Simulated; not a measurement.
## GaSe (model structure) sheet: optical absorption

A sheet has no bulk dielectric constant, so the results for GaSe (model structure) are given per area. The structure is a model built here, which may or may not match a known phase.

Main program and level: unnamed code; DFT, PBE, plane-wave PAW, default files, scalar-relativistic, independent-particle optical response without local fields.

## 1. The starting structure

The cell holds 4 atoms: 2 Se and 2 Ga. Cell: a = 5.790 Å, b = 5.790 Å, c = 29.566 Å, α = 90.0°, β = 90.0°, γ = 141.4°. All In replaced by Ga in a single layer of InSe. Vacuum lies along c. The height across the vacuum is the one that the program set for its solve, not the one typed.

## 2. Relaxation

The structure was built or cut out here, so it is relaxed before any spectrum is computed.

This step: DFT, PBE, plane-wave PAW, default files, scalar-relativistic, relaxation.

input.yaml

```yaml
crystal:
  lattice:
    - [5.79019377, 0.0, 0.0]
    - [-4.52505658, 3.61250699, 0.0]
    - [0.0, 0.0, 19.09573799]
  atoms:
    - { symbol: Se, position: [0.59210865, 0.40789135, 0.42451054] }
    - { symbol: Se, position: [0.1745285, 0.8254715, 0.57548946] }
    - { symbol: Ga, position: [0.0, 0.0, 0.49894568] }
    - { symbol: Ga, position: [0.76663715, 0.23336285, 0.50105432] }
  periodic: [true, true, false]
kpoints:
  mp_grid: { grid: [7, 7, 1] }
scf:
  occupations: { method: fermi_dirac, width: 0.05 }
hamiltonian:
  xc: pbe
  pseudopotentials: { kind: paw }
output:
  forces: true
  stress: true
relax:
  f_tol: 0.02
  max_steps: 50
  cell: {}
```

Run with:

```
> dft run input.yaml --threads 4 --pin off --max-ram 8192MiB --backend cpu --events-out ev --progress --plain --runs-dir out
```

Numbers of over 12 decimals in the logs are rounded to 6 here.

Output:

```text
Warning: crystal.periodic: the lattice vector that does not repeat stood 0.000° off the slab's normal, 19.096 Å along it as the deck builds it. The run solves the slab on a vector along the normal, 29.566 Å long, with every atom where it was (on the deck's vector they left 16.21 Å outside them, and the widest stretch free of ions among them is 1.42 Å). A fractional position that the run reports is one of the run's ce [...]
crystal.periodic: the lattice vector that does not repeat stood 0.000° off the slab's normal, 19.096 Å along it as the deck builds it. The run solves the slab on a vector along the normal, 29.566 Å long, with every atom where it was (on the deck's vector they left 16.21 Å outside them, and the widest stretch free of ions among them is 1.42 Å). A fractional position that the run reports is one of the run's cell, which [...]
Engine: dft, x86_64-unknown-linux-gnu
Pseudopotentials: kind: paw
Pseudopotential: Se, paw, valence charge 16, recommended cutoff 420 eV (normal), Se.paw
Pseudopotential: Ga, paw, valence charge 13, recommended cutoff 420 eV (normal), Ga.paw
Functional definition: PBE
  parameter kappa = 0.804
  parameter beta = 0.066725
  exchange = pbe_x(kappa = kappa, mu = beta*pi^2/3)
  correlation = pbe_c(beta = beta)
Crystal: 4 atoms, lattice volume = 618.438 Å³
Basis set: ecut = 420 eV, 12159 PW (Γ), exchange–correlation on 80×80×400 points (8 copies of the dense FFT grid, shifted against one another)
Bands: 35, of which v1, the nominal top of the filled ones, is band 29 counted from 1 (28 counted from 0)
Symmetry: 4 space group operations
Space group: C2/m (ITA 12), of the structure as read, at distance tolerance 8.5e-5 Å
k-points: 16 of 49
Non-local potential: Se, projectors of the file, l = 0: 2, l = 1: 2, l = 2: 3, l = 3: 1
Non-local potential: Ga, projectors of the file, l = 0: 2, l = 1: 2, l = 2: 3, l = 3: 1
PAW form: soft (Blöchl's): semilocal exchange-correlation on the pseudo side does not see the compensation charge
PAW one-centre angular grid: Se, 590 points (default); XC on 64 Gauss nodes
PAW one-centre angular grid: Ga, 590 points (default); XC on 64 Gauss nodes
Initial density: superposition of atomic densities (neutral atoms: chi_scale 0, normalization atom), corrected by the library's trained network
Initial wavefunctions: pseudopotential atomic-orbital guess
Functional: x = pbe(κ = 0.804, μ = 0.219515), c = pbe(β = 0.066725)
SCF iter   1: F=—  HF=-18505.901199 eV  |F-HF|=—  |Δ(HF+E_count)|=         —  Δρ=7.79e-4  dr2=7.46e-3  ethr=1.77e-3  ⟨swp⟩=10.6  Hψ=2872  notcnv=0
preconditioner: auto → Resta (q_TF=auto, 1.839 Å⁻¹)  ε∞=1.4  [insulator: Δε(μ)=1.786 eV  Ē_g=14.117 eV  σ=0.050 eV  W_gap=1.00  n_scr=62 (ndim 8)  ℏωp=9.2 eV  f_vac=0.802  D(μ)=0.00/eV (n_scr^D=0)  ε∞_Penn≈1.4  vacuum switching on, ρ_ref=1.4e-2 e/Å³]
SCF iter   2: F=—  HF=-18505.896837 eV  |F-HF|=—  |Δ(HF+E_count)|=   4.36e-3  Δρ=4.49e-4  dr2=1.52e-3  ethr=1.29e-5  ⟨swp⟩=3.0  Hψ=1403  notcnv=0  defer=15
SCF iter   3: F=—  HF=-18505.896884 eV  |F-HF|=—  |Δ(HF+E_count)|=   4.74e-5  Δρ=1.95e-4  dr2=2.54e-4  ethr=2.62e-6  ⟨swp⟩=2.0  Hψ=885  notcnv=0  defer=15
SCF iter   4: F=—  HF=-18505.897269 eV  |F-HF|=—  |Δ(HF+E_count)|=   3.85e-4  Δρ=7.03e-5  dr2=3.29e-5  ethr=4.37e-7  ⟨swp⟩=3.0  Hψ=997  notcnv=0  defer=15
SCF iter   5: F=—  HF=-18505.897240 eV  |F-HF|=—  |Δ(HF+E_count)|=   2.90e-5  Δρ=1.78e-5  dr2=2.33e-6  ethr=5.67e-8  ⟨swp⟩=2.5  Hψ=946  notcnv=0  defer=15
SCF iter   6: F=—  HF=-18505.897243 eV  |F-HF|=—  |Δ(HF+E_count)|=   2.69e-6  Δρ=7.06e-6  dr2=2.47e-7  ethr=4.02e-9  ⟨swp⟩=2.6  Hψ=1027  notcnv=0  defer=15
SCF iter   7: F=-18505.897243 eV  HF=-18505.897243 eV  |F-HF|=1.90e-8  |Δ(HF+E_count)|=   4.15e-7  Δρ=1.31e-6  dr2=1.20e-8  ethr=1.72e-10  ⟨swp⟩=6.0  Hψ=2581  notcnv=0
SCF 1 converged in 7 iterations: F = -18505.897243 eV  dr2 = 1.20e-8
  greatest PAW one-centre occupation: 1.000 electrons in one spin orbital (limit 2), on the Se atom at site 1 (counted from 0), in its partial waves of l = 2
relax step   1: F+E_penalty+E_count = -18505.89724325 eV  Δ(F+E_penalty+E_count) = +0.000e0 eV  max|allowed force component| = 1.103e0 eV/Å  Δτ_max = 0.0000 Å  P = -0.993 N/m  Ω = 618.438 Å³  fix = [c, alpha, beta]  reactions: c -0.000 N/m; alpha -0.000, beta +0.000 N/m/rad  (7 SCF iters, dr2 threshold 1.00e-7 eV, accepted)
Crystal: 4 atoms, lattice volume = 593.688 Å³
Basis set: ecut = 420 eV, 11633 PW (Γ), exchange–correlation on 80×80×400 points (8 copies of the dense FFT grid, shifted against one another)
Initial density: handed on by an earlier stage of this run
Initial wavefunctions: those handed on with the density
iter 1 solved again at ethr=2.37e-4 eV; its pass at ethr=3.10e-3 eV (dr2=1.37e-1 eV) is discarded
SCF iter   1: F=—  HF=-18506.261123 eV  |F-HF|=—  |Δ(HF+E_count)|=         —  Δρ=6.17e-3  dr2=1.38e-1  ethr=2.37e-4  ⟨swp⟩=2.1  Hψ=3896  notcnv=0
preconditioner: auto → Resta (q_TF=auto, 1.852 Å⁻¹)  ε∞=1.4  [insulator: Δε(μ)=1.490 eV  Ē_g=14.119 eV  σ=0.050 eV  W_gap=1.00  n_scr=70 (ndim 8)  ℏωp=9.4 eV  f_vac=0.793  D(μ)=0.00/eV (n_scr^D=0)  ε∞_Penn≈1.4  vacuum switching on, ρ_ref=1.4e-2 e/Å³]
SCF iter   2: F=—  HF=-18506.226550 eV  |F-HF|=—  |Δ(HF+E_count)|=   3.46e-2  Δρ=2.87e-3  dr2=2.17e-2  ethr=2.37e-4  ⟨swp⟩=3.8  Hψ=928  notcnv=0
SCF iter   3: F=—  HF=-18506.226225 eV  |F-HF|=—  |Δ(HF+E_count)|=   3.25e-4  Δρ=5.30e-4  dr2=9.97e-4  ethr=3.74e-5  ⟨swp⟩=2.6  Hψ=983  notcnv=0
SCF iter   4: F=—  HF=-18506.226394 eV  |F-HF|=—  |Δ(HF+E_count)|=   1.70e-4  Δρ=1.82e-4  dr2=1.95e-4  ethr=1.72e-6  ⟨swp⟩=3.6  Hψ=1232  notcnv=0
SCF iter   5: F=—  HF=-18506.226365 eV  |F-HF|=—  |Δ(HF+E_count)|=   2.94e-5  Δρ=7.65e-5  dr2=1.15e-4  ethr=3.36e-7  ⟨swp⟩=2.2  Hψ=1034  notcnv=0
SCF iter   6: F=—  HF=-18506.226337 eV  |F-HF|=—  |Δ(HF+E_count)|=   2.84e-5  Δρ=1.71e-5  dr2=2.06e-6  ethr=1.98e-7  ⟨swp⟩=2.9  Hψ=887  notcnv=0
SCF iter   7: F=-18506.226337 eV  HF=-18506.226337 eV  |F-HF|=7.17e-9  |Δ(HF+E_count)|=   1.04e-7  Δρ=4.71e-6  dr2=1.17e-7  ethr=6.90e-10  ⟨swp⟩=6.7  Hψ=2748  notcnv=0
SCF 2 converged in 7 iterations: F = -18506.226337 eV  dr2 = 1.17e-7
relax step   2: F+E_penalty+E_count = -18506.22633665 eV  Δ(F+E_penalty+E_count) = -3.291e-1 eV  max|allowed force component| = 5.951e-1 eV/Å  Δτ_max = 0.1808 Å  P = -1.166 N/m  Ω = 593.688 Å³  energy of the carried Pulay correction = +6.769e-4 eV  fix = [c, alpha, beta]  reactions: c -0.000 N/m; alpha -0.000, beta +0.000 N/m/rad  (7 SCF iters, dr2 threshold 4.00e-7 eV, accepted)
Crystal: 4 atoms, lattice volume = 586.258 Å³
Basis set: ecut = 420 eV, 11457 PW (Γ), exchange–correlation on 80×80×400 points (8 copies of the dense FFT grid, shifted against one another)
iter 1 solved again at ethr=1.88e-5 eV; its pass at ethr=3.10e-3 eV (dr2=1.09e-2 eV) is discarded
SCF iter   1: F=—  HF=-18506.327151 eV  |F-HF|=—  |Δ(HF+E_count)|=         —  Δρ=2.39e-3  dr2=1.09e-2  ethr=1.88e-5  ⟨swp⟩=2.1  Hψ=3752  notcnv=0
preconditioner: auto → Resta (q_TF=auto, 1.855 Å⁻¹)  ε∞=1.4  [insulator: Δε(μ)=1.519 eV  Ē_g=14.140 eV  σ=0.050 eV  W_gap=1.00  n_scr=70 (ndim 8)  ℏωp=9.5 eV  f_vac=0.793  D(μ)=0.00/eV (n_scr^D=0)  ε∞_Penn≈1.4  vacuum switching on, ρ_ref=1.5e-2 e/Å³]
SCF iter   2: F=—  HF=-18506.326068 eV  |F-HF|=—  |Δ(HF+E_count)|=   1.08e-3  Δρ=1.16e-3  dr2=2.41e-3  ethr=1.88e-5  ⟨swp⟩=1.5  Hψ=590  notcnv=0
SCF iter   3: F=—  HF=-18506.326300 eV  |F-HF|=—  |Δ(HF+E_count)|=   2.32e-4  Δρ=1.09e-4  dr2=1.55e-4  ethr=4.15e-6  ⟨swp⟩=2.6  Hψ=892  notcnv=0
SCF iter   4: F=—  HF=-18506.326183 eV  |F-HF|=—  |Δ(HF+E_count)|=   1.17e-4  Δρ=5.83e-5  dr2=2.70e-5  ethr=2.67e-7  ⟨swp⟩=2.9  Hψ=1096  notcnv=0
SCF iter   5: F=—  HF=-18506.326182 eV  |F-HF|=—  |Δ(HF+E_count)|=   1.55e-6  Δρ=1.55e-5  dr2=1.12e-6  ethr=4.66e-8  ⟨swp⟩=2.4  Hψ=893  notcnv=0
SCF iter   6: F=-18506.326182 eV  HF=-18506.326182 eV  |F-HF|=8.33e-8  |Δ(HF+E_count)|=   5.05e-7  Δρ=4.28e-6  dr2=8.62e-8  ethr=6.90e-10  ⟨swp⟩=6.6  Hψ=2805  notcnv=0
SCF 3 converged in 6 iterations: F = -18506.326182 eV  dr2 = 8.62e-8
relax step   3: F+E_penalty+E_count = -18506.32618223 eV  Δ(F+E_penalty+E_count) = -9.985e-2 eV  max|allowed force component| = 3.299e-1 eV/Å  Δτ_max = 0.0779 Å  P = -0.845 N/m  Ω = 586.258 Å³  energy of the carried Pulay correction = +8.856e-4 eV  fix = [c, alpha, beta]  reactions: c -0.000 N/m; alpha -0.000, beta +0.000 N/m/rad  (6 SCF iters, dr2 threshold 4.00e-7 eV, accepted)
[...]
relax step   4: F+E_penalty+E_count = -18506.36159009 eV  Δ(F+E_penalty+E_count) = -3.541e-2 eV  max|allowed force component| = 6.712e-2 eV/Å  Δτ_max = 0.0545 Å  P = -0.222 N/m  Ω = 571.765 Å³  energy of the carried Pulay correction = +1.300e-3 eV  fix = [c, alpha, beta]  reactions: c -0.000 N/m; alpha -0.000, beta +0.000 N/m/rad  (6 SCF iters, dr2 threshold 4.00e-7 eV, accepted)
[...]
relax step   5: F+E_penalty+E_count = -18506.36375421 eV  Δ(F+E_penalty+E_count) = -2.164e-3 eV  max|allowed force component| = 1.862e-2 eV/Å  Δτ_max = 0.0130 Å  P = -0.059 N/m  Ω = 566.592 Å³  energy of the carried Pulay correction = +1.451e-3 eV  fix = [c, alpha, beta]  reactions: c +0.000 N/m; alpha +0.000, beta -0.000 N/m/rad  (5 SCF iters, dr2 threshold 2.82e-7 eV, accepted)
[...]
relax step   6: F+E_penalty+E_count = -18506.36427735 eV  Δ(F+E_penalty+E_count) = -5.231e-4 eV  max|allowed force component| = 3.704e-3 eV/Å  Δτ_max = 0.0060 Å  P = -0.002 N/m  Ω = 564.510 Å³  energy of the carried Pulay correction = +1.511e-3 eV  fix = [c, alpha, beta]  reactions: c +0.000 N/m; alpha +0.000, beta -0.000 N/m/rad  (5 SCF iters, dr2 threshold 3.32e-8 eV, accepted)
Basis set: ecut = 420 eV, 11013 PW (Γ), exchange–correlation on 72×72×400 points (8 copies of the dense FFT grid, shifted against one another)
Initial wavefunctions: pseudopotential atomic-orbital guess (no wavefunctions were taken with the density)
iter 1 solved again at ethr=5.28e-7 eV; its pass at ethr=3.10e-3 eV (dr2=3.06e-4 eV) is discarded
SCF iter   1: F=—  HF=-18506.362837 eV  |F-HF|=—  |Δ(HF+E_count)|=         —  Δρ=4.42e-5  dr2=3.26e-6  ethr=5.28e-7  ⟨swp⟩=4.9  Hψ=4812  notcnv=0
preconditioner: auto → Resta (q_TF=auto, 1.867 Å⁻¹)  ε∞=1.5  [insulator: Δε(μ)=1.653 eV  Ē_g=14.223 eV  σ=0.050 eV  W_gap=1.00  n_scr=62 (ndim 8)  ℏωp=9.6 eV  f_vac=0.791  D(μ)=0.00/eV (n_scr^D=0)  ε∞_Penn≈1.5  vacuum switching on, ρ_ref=1.5e-2 e/Å³]
SCF iter   2: F=—  HF=-18506.362838 eV  |F-HF|=—  |Δ(HF+E_count)|=   1.03e-6  Δρ=3.44e-5  dr2=2.62e-6  ethr=5.62e-9  ⟨swp⟩=3.1  Hψ=1234  notcnv=0
SCF iter   3: F=—  HF=-18506.362839 eV  |F-HF|=—  |Δ(HF+E_count)|=   9.19e-7  Δρ=5.25e-6  dr2=1.15e-7  ethr=4.52e-9  ⟨swp⟩=2.1  Hψ=868  notcnv=0
SCF iter   4: F=—  HF=-18506.362839 eV  |F-HF|=—  |Δ(HF+E_count)|=   2.26e-7  Δρ=1.75e-6  dr2=3.39e-8  ethr=1.98e-10  ⟨swp⟩=3.0  Hψ=1117  notcnv=0
SCF iter   5: F=—  HF=-18506.362839 eV  |F-HF|=—  |Δ(HF+E_count)|=   6.55e-9  Δρ=6.85e-7  dr2=1.17e-9  ethr=5.84e-11  ⟨swp⟩=2.8  Hψ=872  notcnv=0
SCF iter   6: F=—  HF=-18506.362839 eV  |F-HF|=—  |Δ(HF+E_count)|=  7.02e-10  Δρ=1.46e-7  dr2=5.80e-11  ethr=2.01e-12  ⟨swp⟩=2.9  Hψ=1035  notcnv=0
SCF iter   7: F=-18506.362839 eV  HF=-18506.362839 eV  |F-HF|=1.24e-10  |Δ(HF+E_count)|=  9.09e-11  Δρ=2.80e-8  dr2=1.51e-12  ethr=1.00e-12  ⟨swp⟩=8.0  Hψ=3132  notcnv=0
SCF 7 converged in 7 iterations: F = -18506.362839 eV  dr2 = 1.51e-12
relax step   7: F+E_penalty+E_count = -18506.36283895 eV  Δ(F+E_penalty+E_count) = +1.438e-3 eV  max|allowed force component| = 3.640e-3 eV/Å  Δτ_max = 0.0000 Å  P = -0.003 N/m  Ω = 564.510 Å³  fix = [c, alpha, beta]  reactions: c +0.000 N/m; alpha +0.000, beta -0.000 N/m/rad  stress off target by 1.06e-2 N/m on what of the cell is left free  SCF on the basis re-selected at this cell (its energy is not comparable with the rows above)  (7 SCF iters)
basis re-selected at this cell: Δ(F+E_penalty+E_count) = +1.438e-3 eV, ΔP = -0.001 N/m vs the last step (what re-selecting the basis moved, of the pressure what is left beyond the Pulay correction that the steps carried, after the strain that the cell walked since its last selection, with what the two solves' SCF thresholds leave and, on support functions, any second-order correction that the steps lacked; it is no measure of the basis error at this ecutwfc). The dense FFT grid was sized anew with the basis: this SCF ran on 36×36×200 points, the steps before it on 40×40×200, so part of this shift can come from that change (see relax.cell in the input reference). [rest of the remark cut]
SCF converged after 7 iterations
Free energy (F): -18506.362839 eV
Harris-Foulkes:  -18506.362839 eV  (|F-HF|=1.24e-10)
Internal energy: -18506.362839 eV  (E = F + TS)
E sigma→0 (E₀):  -18506.362839 eV
Entropy (-TS):   -0.000000 eV (-0.000 meV/atom)
Fermi energy:    -4.546176 eV
--- Per-component energies (eV) ---
  E_band       = -1633.976095
  E_kinetic    = 466.069024
  E_local      = -104097.533773  (includes V_loc(G=0)·N_el)
  E_nonlocal   = -342.033947
  E_hartree    = 51517.162178
  E_xc         = -345.188516
  E_vxc        = -310.214441  (∫ρ·V_xc dr)
  E_paw        = -7800.239905  (= ΣΔE_a)
  E_vpaw       = -384.585957  (= ΣTr[D̂ρ^β])
  E_aug_tail   = -0.001387  (compensation charges beyond the density's cutoff)
  E_ewald      = 42095.403486
  E_smearing   = -0.000000  (= −TS)
  E_closure    = -0.000000  (closes the sum)
  Σ components = -18506.362839   (vs F -18506.362839, Δ=0.00e0)
--- Forces (eV/Å), atoms counted from 1 ---
  atom   1  Se     0.00015823    -0.00005541    -0.00189871
  atom   2  Se    -0.00015823     0.00005541     0.00189871
  atom   3  Ga    -0.00030657     0.00010736    -0.00363958
  atom   4  Ga     0.00030657    -0.00010736     0.00363958
  max |Σ_I F_I| component: 4.34e-19 eV/Å
--- 2D stress c σ (N/m, compression-positive) ---
        0.002869      -0.004704      -0.000000
       -0.004704      -0.008915      -0.000000
       -0.000000      -0.000000      -0.000000
  P = ½ c Tr σ = -0.0030 N/m
--- Relaxed structure (6 steps of the walk, 6 accepted, 1 SCFs on fresh bases) ---
  F+E_penalty+E_count = -18506.36283895 eV   max|allowed force component| = 3.640e-3 eV/Å   (the final SCF, on the basis selected at the relaxed cell)
  cell:  # Å, volume = 564.5103 Å³
    - [5.341542, 0.156580, 0]
    - [-4.076743, 3.454961, 0]
    - [0, 0, 29.566108]
  atoms:
    - { symbol: Se, position: [0.595645, 0.404355, 0.268492] }
    - { symbol: Se, position: [0.170993, 0.829007, 0.377374] }
    - { symbol: Ga, position: [0.00311288, -0.00311288, 0.312979] }
    - { symbol: Ga, position: [0.763524, 0.236476, 0.332886] }
```

Wall time 38 s (4 threads of Intel Xeon Platinum 8488C (Sapphire Rapids), shared host); peak memory 1.3 GiB.

With the open boundary the program solves in a cell lengthened to 29.6 Å along the normal; volumes below are of that cell.

The steps of the relaxation:

```csv
step,energy less that of the first step (eV),largest force component (eV/Å),volume (Å³)
1,0.0000,1.1026,618.44
2,-0.3291,0.5951,593.69
3,-0.4289,0.3299,586.26
4,-0.4643,0.0671,571.77
5,-0.4665,0.0186,566.59
6,-0.4670,0.0037,564.51
7*,-0.4656,0.0036,564.51
```

Relaxation steps marked * repeat the geometry before them on a plane-wave basis chosen anew for their cell, so energy and pressure can jump there.

Forces are held to the 4 operations that the run works with; a distortion that breaks them can't arise in this run.

```csv
cell as run,before,after,change
a (Å),5.790,5.344,-7.7 %
b (Å),5.790,5.344,-7.7 %
γ (°),141.40,138.04,-2.4 %
```

The atoms that moved most (Å, along periodic axes as changes of fractional coordinates times the final cell, across vacuum about the mean position):

| atom | dx | dy | dz | length |
| --- | --- | --- | --- | --- |
| Ga3 | 0.029 | -0.010 | -0.274 | 0.276 |
| Ga4 | -0.029 | 0.010 | 0.274 | 0.276 |
| Se2 | -0.033 | 0.012 | 0.168 | 0.172 |
| Se1 | 0.033 | -0.012 | -0.168 | 0.172 |

Final coordinates:

```xyz
4
Lattice="5.3415 0.1566 0.0000 -4.0767 3.4550 0.0000 0.0000 0.0000 29.5661" Properties=species:S:1:pos:R:3
Se    1.5332    1.4903    7.9382
Se   -2.4663    2.8910   11.1575
Ga    0.0293   -0.0103    9.2536
Ga    3.1143    0.9366    9.8422
```

The relaxation ends with a largest force component of 0.0036 eV/Å.

[end of part 1 of 2]

[Logs are printed without paths, hosts, clocks, repeated set-up lines and the standing remarks that a program may print on its own settings, such as how far it seeks lower states.]

[Hosts, paths, dates, database ids (printed as entryN), source tags and the programs' standing remarks are cut or masked in the printed files.]
